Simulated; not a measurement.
## TaC (Fm-3m): phonons at finite temperature

Wanted: self-consistent phonon frequencies, thermal pressure and a stability verdict for TaC.

Main program and level: unnamed code; DFT PBEsol, scalar-relativistic, plane waves, PAW; PAW set soft_1.

The database entry behind the starting cell differs from later determinations by our own check (0.1 to 0.3 % short, probably kX units), so it need not match the best structure at ambient conditions.

### Step 1. The starting structure

The structure is cubic, space group Fm-3m (No. 225). Conventional cell: a = 4.446 Å, b = 4.446 Å, c = 4.446 Å, α = 90.00°, β = 90.00°, γ = 90.00°. Nearest to Ta lie 6 C at 2.22 Å. C has 6 Ta at 2.22 Å nearest. Farther neighbours are not listed.

### Step 2. Probe on a coarse mesh

Before spending time, one coarse run tells the gap and the pressure of the starting cell.

The input, input.yaml:

```yaml
crystal:
  lattice:
    - [0.0, 2.223, 2.223]
    - [2.223, 0.0, 2.223]
    - [2.223, 2.223, 0.0]
  atoms:
    - { symbol: Ta, position: [0.0, 0.0, 0.0] }
    - { symbol: C, position: [0.5, 0.5, 0.5] }
kpoints:
  mp_grid: { grid: [8, 8, 8] }
hamiltonian:
  xc: pbesol
  pseudopotentials: { kind: paw, paw: { folder: soft_1 }, xc_functional: pbe }
scf:
  occupations: { method: gaussian, width: 0.1 }
  lower_state_search: "off"
output:
  forces: true
  stress: true
  eigenvalues: true
```

The run is started by

```console
> dft run input.yaml --threads 8 --pin off --max-ram 16384MiB --backend cpu --events-out ev --progress --plain --runs-dir out
```

Numbers of over 12 decimals in the logs are rounded to 6 here.

Output:

```text
Engine: dft, aarch64-unknown-linux-gnu
Pseudopotentials: kind: paw
Pseudopotential: Ta, paw, valence charge 13, recommended cutoff 420 eV (normal), soft_1/Ta.paw
Pseudopotential: C, paw, valence charge 4, recommended cutoff 420 eV (normal), soft_1/C.paw
Functional definition: PBEsol
  exchange = pbesol_x
  correlation = pbesol_c
Crystal: 2 atoms, lattice volume = 21.971 Å³
Basis set: ecut = 420 eV, 411 PW (Γ), exchange–correlation on 48×48×48 points (8 copies of the dense FFT grid, shifted against one another)
Bands: 13, of which v1, the nominal top of the filled ones, is band 9 counted from 1 (8 counted from 0)
Symmetry: 48 space group operations
Space group: Fm-3m (ITA 225), of the structure as read, at distance tolerance 2.8e-5 Å
k-points: 29 of 512
Non-local potential: Ta, projectors of the file, l = 0: 3, l = 1: 2, l = 2: 2, l = 3: 1
Non-local potential: C, projectors of the file, l = 0: 2, l = 1: 2, l = 2: 1
PAW form: soft (Blöchl's): semilocal exchange-correlation on the pseudo side does not see the compensation charge
PAW frozen core: Ta, regenerated for the run's functional, and the local potential with it (the file was generated under x = pbe(κ = 0.804, μ = 0.219515), c = pbe(β = 0.066725))
PAW frozen core: C, regenerated for the run's functional, and the local potential with it (the file was generated under x = pbe(κ = 0.804, μ = 0.219515), c = pbe(β = 0.066725))
PAW one-centre angular grid: Ta, 590 points (default); XC on 64 Gauss nodes
PAW one-centre angular grid: C, 110 points (default); XC on 64 Gauss nodes
Initial density: superposition of atomic densities (chi_scale 0.1, normalization cell, long waves kept (reshape's long-wave potential 0.00 eV rms))
Initial wavefunctions: pseudopotential atomic-orbital guess
Functional: x = pbesol(κ = 0.804, μ = 0.123457), c = pbesol(β = 0.046)
SCF iter   1: F=—  HF=-10056.289956 eV  |F-HF|=—  |Δ(HF+E_count)|=         —  Δρ=1.02e-1  dr2=3.21e0  ethr=3.10e-3  ⟨swp⟩=5.0  Hψ=1791  notcnv=0
preconditioner: auto → none  [metal: Δε(μ)=0.056 eV  Ē_g=11.082 eV  σ=0.100 eV  W_gap=0.30  n_scr=8 (ndim 8)  ℏωp=23.8 eV  f_vac=0.000  D(μ)=1.54/eV (n_scr^D=14)  sad-step TF]
SCF iter   2: F=—  HF=-10055.878521 eV  |F-HF|=—  |Δ(HF+E_count)|=   4.11e-1  Δρ=7.12e-2  dr2=1.59e0  ethr=3.10e-3  ⟨swp⟩=1.9  Hψ=678  notcnv=0  defer=10
SCF iter   3: F=—  HF=-10055.459178 eV  |F-HF|=—  |Δ(HF+E_count)|=   4.19e-1  Δρ=7.86e-3  dr2=1.62e-2  ethr=3.10e-3  ⟨swp⟩=2.0  Hψ=614  notcnv=0  defer=10
SCF iter   4: F=—  HF=-10055.456374 eV  |F-HF|=—  |Δ(HF+E_count)|=   2.80e-3  Δρ=6.75e-4  dr2=2.82e-5  ethr=9.51e-5  ⟨swp⟩=1.1  Hψ=601  notcnv=0  defer=11
SCF iter   5: F=—  HF=-10055.456468 eV  |F-HF|=—  |Δ(HF+E_count)|=   9.42e-5  Δρ=1.32e-4  dr2=2.64e-6  ethr=1.66e-7  ⟨swp⟩=2.2  Hψ=612  notcnv=0  defer=11
SCF iter   6: F=—  HF=-10055.456467 eV  |F-HF|=—  |Δ(HF+E_count)|=   9.54e-7  Δρ=5.70e-5  dr2=5.34e-7  ethr=1.55e-8  ⟨swp⟩=2.0  Hψ=618  notcnv=0  defer=11
SCF iter   7: F=-10055.456467 eV  HF=-10055.456467 eV  |F-HF|=4.47e-8  |Δ(HF+E_count)|=   2.47e-7  Δρ=1.85e-5  dr2=5.74e-8  ethr=5.88e-10  ⟨swp⟩=3.9  Hψ=1541  notcnv=0
SCF 1 converged in 7 iterations: F = -10055.456467 eV  dr2 = 5.74e-8
  greatest PAW one-centre occupation: 0.999 electrons in one spin orbital (limit 2), on the Ta atom at site 0 (counted from 0), in its partial waves of l = 0
SCF converged after 7 iterations
Free energy (F): -10055.456467 eV
Harris-Foulkes:  -10055.456467 eV  (|F-HF|=4.47e-8)
Internal energy: -10055.451253 eV  (E = F + TS)
E sigma→0 (E₀):  -10055.453860 eV
Entropy (-TS):   -0.005214 eV (-2.607 meV/atom)
Fermi energy:    20.091141 eV
--- Per-component energies (eV) ---
  E_band       = -65.821443
  E_kinetic    = 480.367033
  E_local      = -543.955512  (includes V_loc(G=0)·N_el)
  E_nonlocal   = 15.000362
  E_hartree    = 194.343850
  E_xc         = -366.941747
  E_vxc        = -293.152146  (∫ρ·V_xc dr)
  E_paw        = -8277.402146  (= ΣΔE_a)
  E_vpaw       = -112.763859  (= ΣTr[D̂ρ^β])
  E_aug_tail   = 0.000121  (compensation charges beyond the density's cutoff)
  E_ewald      = -1557.098026
  E_core_change = 0.234813  (= ΣΔE_core)
  E_smearing   = -0.005214  (= −TS)
  E_closure    = 0.000000  (closes the sum)
  Σ components = -10055.456467   (vs F -10055.456467, Δ=0.00e0)
--- Forces (eV/Å), atoms counted from 1 ---
  atom   1  Ta    -0.00000000     0.00000000     0.00000000
  atom   2  C      0.00000000    -0.00000000    -0.00000000
  max |Σ_I F_I| component: 3.81e-30 eV/Å
--- Stress (GPa, compression-positive) ---
       -1.405602       0.000000       0.000000
        0.000000      -1.405602       0.000000
       -0.000000       0.000000      -1.405602
  P = ⅓ Tr σ = -1.4056 GPa (-14.056 kbar)
--- Band table (eV; the first three rows and the last of 29) ---
  k-point 0: bands = [... 5 lower, 18.5286, 18.5286, 18.5286, 19.4233, 19.4233, 19.4233, 20.5501, 20.5501]
  k-point 1: bands = [... 5 lower, 16.9041, 17.4173, 17.4173, 19.2044, 19.2044, 20.1943, 22.7548, 22.7548]
  k-point 2: bands = [... 5 lower, 14.6421, 15.7727, 15.7727, 20.3129, 20.3129, 20.9149, 25.7241, 25.7241]
  k-point 28: bands = [... 5 lower, 14.5731, 14.8849, 14.8849, 21.5190, 21.5190, 24.0557, 24.8972, 26.3859]
```

Run time: 0.31 s. Hardware: 8 threads of Arm Neoverse V2, shared host; peak memory 0.28 GiB.

In the SCF lines HF is the Harris–Foulkes energy and dr2 the Hartree energy of the density residual, in eV; the loop may stop once dr2 is under the threshold and the program's other checks hold. Hψ counts applications of the Hamiltonian.

Numbers from this step:

```yaml
pressure: -1.406 GPa
volume_per_atom: 10.99 Å³/atom
gap_on_the_k_mesh: 0 eV
```

The start is under -1.4 GPa at this level and looks like a metal on this mesh.

### Step 3. Finding the static equilibrium

Phonons are second derivatives about a minimum, so cell and atoms are relaxed first, inside the symmetry of the start.

Edit input.yaml of step 2 so:

```diff
@@ -9,3 +9,3 @@
 kpoints:
-  mp_grid: { grid: [8, 8, 8] }
+  mp_grid: { grid: [16, 16, 16] }
 hamiltonian:
@@ -20 +20,10 @@
   eigenvalues: true
+  write_density: true
+  write_potential: true
+  elf: true
+  volumetric_format: npy
+relax:
+  adjacent_minimum: "off"
+  f_tol: 0.005
+  max_steps: 80
+  cell: { stress_tol: 0.05 }
```

Output:

```text
[...]
Crystal: 2 atoms, lattice volume = 21.971 Å³
Basis set: ecut = 420 eV, 411 PW (Γ), exchange–correlation on 48×48×48 points (8 copies of the dense FFT grid, shifted against one another)
Bands: 13, of which v1, the nominal top of the filled ones, is band 9 counted from 1 (8 counted from 0)
Symmetry: 48 space group operations
[...]
k-points: 145 of 4096
[...]
SCF iter   1: F=—  HF=-10056.303344 eV  |F-HF|=—  |Δ(HF+E_count)|=         —  Δρ=1.03e-1  dr2=3.28e0  ethr=3.10e-3  ⟨swp⟩=5.0  Hψ=9002  notcnv=0
[...]
SCF iter   7: F=-10055.463853 eV  HF=-10055.463853 eV  |F-HF|=3.85e-8  |Δ(HF+E_count)|=   1.98e-7  Δρ=1.71e-5  dr2=5.03e-8  ethr=5.88e-10  ⟨swp⟩=9.8  Hψ=11253  notcnv=0
SCF 1 converged in 7 iterations: F = -10055.463853 eV  dr2 = 5.03e-8
[...]
relax step   1: F+E_penalty+E_count = -10055.46385325 eV  Δ(F+E_penalty+E_count) = +0.000e0 eV  max|allowed force component| = 4.207e-30 eV/Å  Δτ_max = 0.0000 Å  P = -1.475 GPa  Ω = 21.971 Å³  (7 SCF iters, dr2 threshold 1.00e-7 eV, accepted)
Crystal: 2 atoms, lattice volume = 21.822 Å³
[...]
iter 1 solved again at ethr=2.72e-6 eV; its pass at ethr=3.10e-3 eV (dr2=4.63e-4 eV) is discarded
[...]
SCF iter   6: F=-10055.464316 eV  HF=-10055.464316 eV  |F-HF|=0.00e0  |Δ(HF+E_count)|=  1.82e-11  Δρ=6.58e-8  dr2=1.18e-12  ethr=1.00e-12  ⟨swp⟩=4.2  Hψ=7755  notcnv=0
SCF 2 converged in 6 iterations: F = -10055.464316 eV  dr2 = 1.18e-12
relax step   2: F+E_penalty+E_count = -10055.46431569 eV  Δ(F+E_penalty+E_count) = -4.624e-4 eV  max|allowed force component| = 2.860e-30 eV/Å  Δτ_max = 0.0000 Å  P = +0.868 GPa  Ω = 21.822 Å³  energy of the carried Pulay correction = +1.751e-4 eV  (6 SCF iters, dr2 threshold 2.00e-7 eV, accepted)
Crystal: 2 atoms, lattice volume = 21.877 Å³
[...]
SCF iter   6: F=-10055.464398 eV  HF=-10055.464398 eV  |F-HF|=0.00e0  |Δ(HF+E_count)|=  5.46e-12  Δρ=2.19e-8  dr2=1.34e-13  ethr=1.00e-12  ⟨swp⟩=4.0  Hψ=7369  notcnv=0
SCF 3 converged in 6 iterations: F = -10055.464398 eV  dr2 = 1.34e-13
relax step   3: F+E_penalty+E_count = -10055.46439831 eV  Δ(F+E_penalty+E_count) = -8.263e-5 eV  max|allowed force component| = 1.499e-29 eV/Å  Δτ_max = 0.0000 Å  P = -0.005 GPa  Ω = 21.877 Å³  energy of the carried Pulay correction = +1.104e-4 eV  (6 SCF iters, dr2 threshold 2.00e-7 eV, accepted)
[...]
SCF iter   7: F=-10055.464295 eV  HF=-10055.464295 eV  |F-HF|=0.00e0  |Δ(HF+E_count)|=  1.82e-12  Δρ=1.56e-10  dr2=3.43e-18  ethr=1.00e-12  ⟨swp⟩=2.0  Hψ=4789  notcnv=0
SCF 4 converged in 7 iterations: F = -10055.464295 eV  dr2 = 3.43e-18
relax step   4: F+E_penalty+E_count = -10055.46429549 eV  Δ(F+E_penalty+E_count) = +1.028e-4 eV  max|allowed force component| = 1.551e-29 eV/Å  Δτ_max = 0.0000 Å  P = -0.011 GPa  Ω = 21.877 Å³  stress off target by 1.13e-2 GPa  SCF on the basis re-selected at this cell (its energy is not comparable with the rows above)  (7 SCF iters)
basis re-selected at this cell: Δ(F+E_penalty+E_count) = +1.028e-4 eV, ΔP = -0.006 GPa vs the last step (what re-selecting the basis moved, of the pressure what is left beyond the Pulay correction that the steps carried, after the strain that the cell walked since its last selection, with what the two solves' SCF thresholds leave and, on support functions, any second-order correction that the steps lacked; it is no m [...]
SCF converged after 7 iterations
Free energy (F): -10055.464295 eV
[...]
Internal energy: -10055.462720 eV  (E = F + TS)
E sigma→0 (E₀):  -10055.463508 eV
Entropy (-TS):   -0.001576 eV (-0.788 meV/atom)
Fermi energy:    19.951622 eV
[...]
--- Stress (GPa, compression-positive) ---
       -0.011320      -0.000000      -0.000000
       -0.000000      -0.011320       0.000000
       -0.000000       0.000000      -0.011320
  P = ⅓ Tr σ = -0.0113 GPa (-0.113 kbar)
--- Band table (eV; the first three rows and the last of 145) ---
  k-point 0: bands = [... 5 lower, 18.6158, 18.6158, 18.6158, 19.5101, 19.5101, 19.5101, 20.6507, 20.6507]
  k-point 1: bands = [... 5 lower, 18.0188, 18.3690, 18.3690, 19.1297, 19.1297, 19.8702, 21.5003, 21.5003]
  k-point 2: bands = [... 5 lower, 16.9850, 17.4988, 17.4988, 19.2950, 19.2950, 20.2880, 22.8624, 22.8624]
  k-point 144: bands = [... 5 lower, 14.6464, 14.9655, 14.9655, 21.6202, 21.6202, 24.1804, 25.0280, 26.5292]
--- Relaxed structure (3 steps of the walk, 3 accepted, 1 SCFs on fresh bases) ---
  F+E_penalty+E_count = -10055.46429549 eV   max|allowed force component| = 1.551e-29 eV/Å   (the final SCF, on the basis selected at the relaxed cell)
  cell:  # Å, volume = 21.8771 Å³
    - [0, 2.219831, 2.219831]
    - [2.219831, 0, 2.219831]
    - [2.219831, 2.219831, 0]
  atoms:
    - { symbol: Ta, position: [0, 0, 0] }
    - { symbol: C, position: [0.500000, 0.500000, 0.500000] }
```

It took 1.8 s on 8 threads; peak memory 0.36 GiB; 10 s of CPU time.

Step by step:

```csv
step,energy less that of the first step (eV),largest force component (eV/Å),pressure (GPa),volume (Å³)
1,0.0000,0.0000,-1.48,21.97
2,-0.0005,0.0000,0.87,21.82
3,-0.0005,0.0000,-0.01,21.88
4*,-0.0004,0.0000,-0.01,21.88
```

Relaxation steps marked * repeat the geometry before them on a plane-wave basis chosen anew for their cell, so energy and pressure can jump there.

The run keeps the 48 symmetry operations that it works with, so distortions that break them were not tested.

```csv
"conventional cell, symmetrised",before,after,change
a (Å),4.446,4.440,-0.1 %
b (Å),4.446,4.440,-0.1 %
c (Å),4.446,4.440,-0.1 %
volume (Å³/atom),10.99,10.94,-0.4 %
```

The relaxed structure:

```cif
data_structure
_symmetry_space_group_name_H-M 'P 1'
_symmetry_Int_Tables_number 1
_cell_length_a 3.1393
_cell_length_b 3.1393
_cell_length_c 3.1393
_cell_angle_alpha 60.000
_cell_angle_beta 60.000
_cell_angle_gamma 60.000
_cell_volume 21.88
loop_
_atom_site_label
_atom_site_type_symbol
_atom_site_fract_x
_atom_site_fract_y
_atom_site_fract_z
_atom_site_occupancy
Ta1 Ta 0.00000 0.00000 0.00000 1
C2 C 0.50000 0.50000 0.50000 1
```

Numbers from this step:

```yaml
pressure: -0.01132 GPa
volume_per_atom: 10.94 Å³/atom
```

Valence density in the ac plane of the conventional cell at fractional y = 0.000, with atoms of Ta and C within 0.2 Å of it. It is the smooth field of the valence electrons, not physical close to the nuclei.

Ten even steps from '_' (0.3 e/Å³) to '@' (4.6 e/Å³), each cell a mean:
```
@@@@==____::----::..__..##@@
%%++..____..::::..______--##
::..__________..__________..
____________________________
....______..====::________..
--::..__..++@@@@%%::____..::
----..__::%%@@##@@==__..::--
--::..__..##@@@@@@==____::--
::..______--##%%++..____..::
..__________..::..__________
____________________________
==::________......______..==
@@%%::____..::--::..__..++@@
##@@==__..::------..__::%%@@
```
Columns run along a (4.4 Å), rows up along c (4.4 Å), edges of the conventional cell, whose origin can differ from the input's. Atoms in or near the plane, at fractional coordinates: Ta at (0.00, 0.00), Ta at (0.50, 0.50), C at (0.50, 0.00), C at (0.00, 0.50).

Electrostatic potential energy in the ac plane of the conventional cell at fractional y = 0.000, with atoms of Ta and C within 0.2 Å of it. With pseudopotentials it is smooth inside the atoms' cores, unlike the true potential.

Ten even steps from '_' (-47 eV) to '@' (18 eV), each cell a mean:
```
__..==%%@@**::..==%%@@**--__
::==**@@@@%%**++##@@@@%%++--
**##%%@@@@@@@@@@@@@@@@@@%%**
%%@@@@@@@@@@%%%%%%@@@@@@@@@@
%%@@@@@@%%**====++##@@@@@@%%
--++@@@@##==....::++%%@@##==
__--%%%%**::____..==%%@@++..
..==%%@@**--____..==%%@@**::
++##@@@@%%++--::==**@@@@%%**
@@@@@@@@@@%%****##%%@@@@@@@@
%%%%@@@@@@@@@@%%@@@@@@@@@@%%
==++##@@@@@@%%%%@@@@@@%%**==
..::++%%@@##==--++@@@@##==..
__..==%%@@++..__--%%%%**::__
```
Columns run along a (4.4 Å; values clipped at the 3rd and 97th percentile), rows up along c (4.4 Å), edges of the conventional cell, whose origin can differ from the input's. Atoms in or near the plane, at fractional coordinates: Ta at (0.00, 0.00), Ta at (0.50, 0.50), C at (0.50, 0.00), C at (0.00, 0.50).

ELF in the ac plane of the conventional cell at fractional y = 0.000, with atoms of Ta and C within 0.2 Å of it. It is the smooth field of the valence electrons, not physical close to the nuclei.

Ten even steps from '_' (0.10) to '@' (0.76), each cell a mean:
```
==%%##::##@@==::##@@====@@++
@@%%==..**@@@@@@@@%%--::##@@
==--..::++**######**--..::==
====----::..::::::..::----==
@@@@##--..==####**::..**%%@@
**%%@@==--%%%%##@@**::##@@##
__**@@====@@==..####::##@@::
::##@@====@@++==%%##::##@@==
@@@@%%--::##@@@@%%==..**@@@@
####**--..::====--..::++**##
::::..::----======----::..::
##**::..**%%@@@@@@##--..==##
##@@**::##@@##**%%@@==--%%%%
..####::##@@::__**@@====@@==
```
Columns run along a (4.4 Å), rows up along c (4.4 Å), edges of the conventional cell, whose origin can differ from the input's. Atoms in or near the plane, at fractional coordinates: Ta at (0.00, 0.00), Ta at (0.50, 0.50), C at (0.50, 0.00), C at (0.00, 0.50).

The relaxation ends with a pressure of -0.01 GPa.

(Part 1 of 2 ends here.)

[Logs are printed without paths, hosts, clocks, repeated set-up lines and the standing remarks that a program may print on its own settings, such as how far it seeks lower states.]

[Hosts, paths, dates, database ids (printed as entryN), source tags and the programs' standing remarks are cut or masked in the printed files.]

[A step with changed settings may run another functional than the one named; its input shows which.]
